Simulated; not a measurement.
# AlNi (Pm-3m): stress along the axis against strain, fitted and tested on a withheld row

The database entry behind the starting cell differs from later determinations by our own check (about 0.2 % short), so it need not match the best structure at ambient conditions.

System: AlNi (Pm-3m), 1 Al and 1 Ni in the cell. From the study “AlNi (Pm-3m): modes against uniaxial strain along [110]”.

Method: DFT LDA, scalar-relativistic, plane waves, PAW; PAW set soft_1. Settings shared by all rows: cutoff 420 eV. The runs are without spin polarisation, although the cell has an odd electron count. The PAW files were made for PBE; the program adapts parts of them to the functional of the run, but their partial waves stay those of PBE, an approximation that was not tested in this session. Only the zone centre was solved, so an instability at another wavevector cannot show here.

Stress is positive in compression; energies are extrapolated to zero smearing, and E0 is that at rest; the edges not held and the atoms are relaxed in each cell; all runs use 16×16×16 k points and Methfessel-Paxton smearing of 0.2 eV.

The table, with one value held back:

| strain (%) | stress along the axis (GPa) |
| --- | --- |
| -4 | 8.76 |
| -3 | 6.80 |
| -2 | ? |
| -1 | 2.42 |
| 0 | 0.00 |
| 1 | -2.44 |
| 2 | -4.77 |
| 3 | -6.94 |
| 4 | -8.94 |

Q: Fit the rows given and predict the stress along the axis at strain = -2 %.

**Law.** Hooke's law makes the stress proportional to the strain at first, and higher-order elasticity bends the line, so a cubic is fitted; stress is positive in compression. In symbols, σ = c0 + c1 x + c2 x² + c3 x³, x in %, with stress along the axis in GPa.

**Fit.** Least squares on 8 rows gives c0 = -0.0095432, c1 = -2.414, c2 = -0.0054935 and c3 = 0.01276.

| strain (%) | computed | fit | computed − fit |
| --- | --- | --- | --- |
| -4 | 8.76 | 8.742 | 0.018 |
| -3 | 6.80 | 6.838 | -0.038 |
| -1 | 2.42 | 2.386 | 0.034 |
| 0 | 0.00 | -0.010 | 0.010 |
| 1 | -2.44 | -2.416 | -0.024 |
| 2 | -4.77 | -4.757 | -0.013 |
| 3 | -6.94 | -6.956 | 0.016 |
| 4 | -8.94 | -8.937 | -0.003 |

The slope at zero strain gives a Young’s modulus of −100 c1 = 241 GPa along [110].

**Prediction.** At strain = -2 % the law predicts 4.694 GPa. The computed value is 4.69 GPa, within one unit of its last digit of the prediction. The row lies between fitted rows, so this is an interpolation. The miss is of the size of the rounding of the printed values.

Wall times in the study that this comes from, which may hold more runs than are used here (LDA, AlNi, 2 atoms, cutoff 420 eV), all on 4 threads of Intel Xeon Platinum 8375C at 2.90GHz (Ice Lake), shared host:

| run | k-mesh | runs | wall time |
| --- | --- | --- | --- |
| cell relaxation | 8×8×8 | 1 | 2.1 s |
| cell relaxation | 14×14×14 | 1 | 4.6 s |
| cell relaxation | 16×16×16 | 9 | 5 to 32 s each |
| DFPT phonons | 16×16×16 | 9 | 13 to 51 s each |

[Hosts, paths, dates, database ids (printed as entryN), source tags and the programs' standing remarks are cut or masked in the printed files.]
